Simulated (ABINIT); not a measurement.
LiBr (Fm-3m), treated twice.

It takes space group Fm-3m (No. 225, cubic). Conventional cell: a = 5.501 Å, b = 5.501 Å, c = 5.501 Å, α = 90.00°, β = 90.00°, γ = 90.00°. Nearest to Li lie 6 Br at 2.75 Å. Nearest to Br lie 6 Li at 2.75 Å. Farther neighbours and most contacts between anions are not listed.

```cif
data_structure
_symmetry_space_group_name_H-M 'P 1'
_symmetry_Int_Tables_number 1
_cell_length_a 3.8900
_cell_length_b 3.8900
_cell_length_c 3.8900
_cell_angle_alpha 60.000
_cell_angle_beta 60.000
_cell_angle_gamma 60.000
_cell_volume 41.62
loop_
_atom_site_label
_atom_site_type_symbol
_atom_site_fract_x
_atom_site_fract_y
_atom_site_fract_z
_atom_site_occupancy
Li1 Li 0.00000 0.00000 0.00000 1
Br2 Br 0.50000 0.50000 0.50000 1
```

The cell and positions come from the Crystallography Open Database and are kept as given unless a step says otherwise.

The first (ABINIT, G0W0 on PBE, norm-conserving files, 4×4×4 mesh, 141 bands, screening to 190.5 eV, Godby-Needs plasmon pole) moved the gap on the mesh from 4.94 eV to 7.07 eV.

Q: What gap does the second give (ABINIT, QSGW on PBE, norm-conserving files, 4×4×4 mesh, 141 bands, screening to 190.5 eV, Godby-Needs plasmon pole, carried to self-consistency)?

8.13 eV, that is +1.05 eV from the first. Updating levels and orbitals weakens the screening, and without vertex terms the gap overshoots.

The 4×4×4 mesh is coarse for this cell, which bears on the long-range parts of exchange and screening.

In the updated screening the q = 0 part is built from Kohn-Sham bands under a rigid shift, the other q from the quasiparticle levels.

Wall times in the study that this comes from, which may hold more runs than are used here (ABINIT, PBE, LiBr, 2 atoms, cutoff 33 Ha), all on 4 MPI ranks of Intel Xeon Platinum 8259CL at 2.50GHz (Skylake/Cascade Lake), shared host:

| run | k-mesh | bands | screening cutoff | frequencies | runs | wall time |
| --- | --- | --- | --- | --- | --- | --- |
| SCF | 6×6×6 | – | – | – | 1 | 8.6 s |
| states at fixed density | 4×4×4 | 149 | – | – | 1 | 33 s |
| screening | 4×4×4 | 141 | 7 Ha | plasmon pole | 1 | 24 s |
| G0W0 self-energy | 4×4×4 | 141 | 7 Ha | plasmon pole | 1 | 12 s |
| QSGW self-energy, one cycle | 4×4×4 | 141 | 7 Ha | plasmon pole | 5 | 6.7 to 8 min each |
| screening, one cycle | 4×4×4 | 141 | 7 Ha | plasmon pole | 8 | 4.4 to 22 s each |

Each time is that of one step. Some steps read the files of earlier runs, which need not all be listed here.

[Paths, hosts, dates, memory and timing lines, banners, echoed tables and standing remarks are left out of the program output.]

[Logs are printed without paths, hosts, clocks, repeated set-up lines and the standing remarks that a program may print on its own settings, such as how far it seeks lower states.]

[Runs of the session that timed out or met a known fault of the program may be left out.]

[Hosts, paths, dates, database ids (printed as entryN), source tags and the programs' standing remarks are cut or masked in the printed files.]

[G0W0 gaps are taken among the corrected bands and points alone; a level outside them can change the order at an edge.]

[Where the unnamed code stands beside ABINIT at settings called matched, ABINIT's density can come from a denser mesh and the files from another edition; pairs whose starting gaps differed by over 0.03 eV were left out, so agreement reads better than it is.]
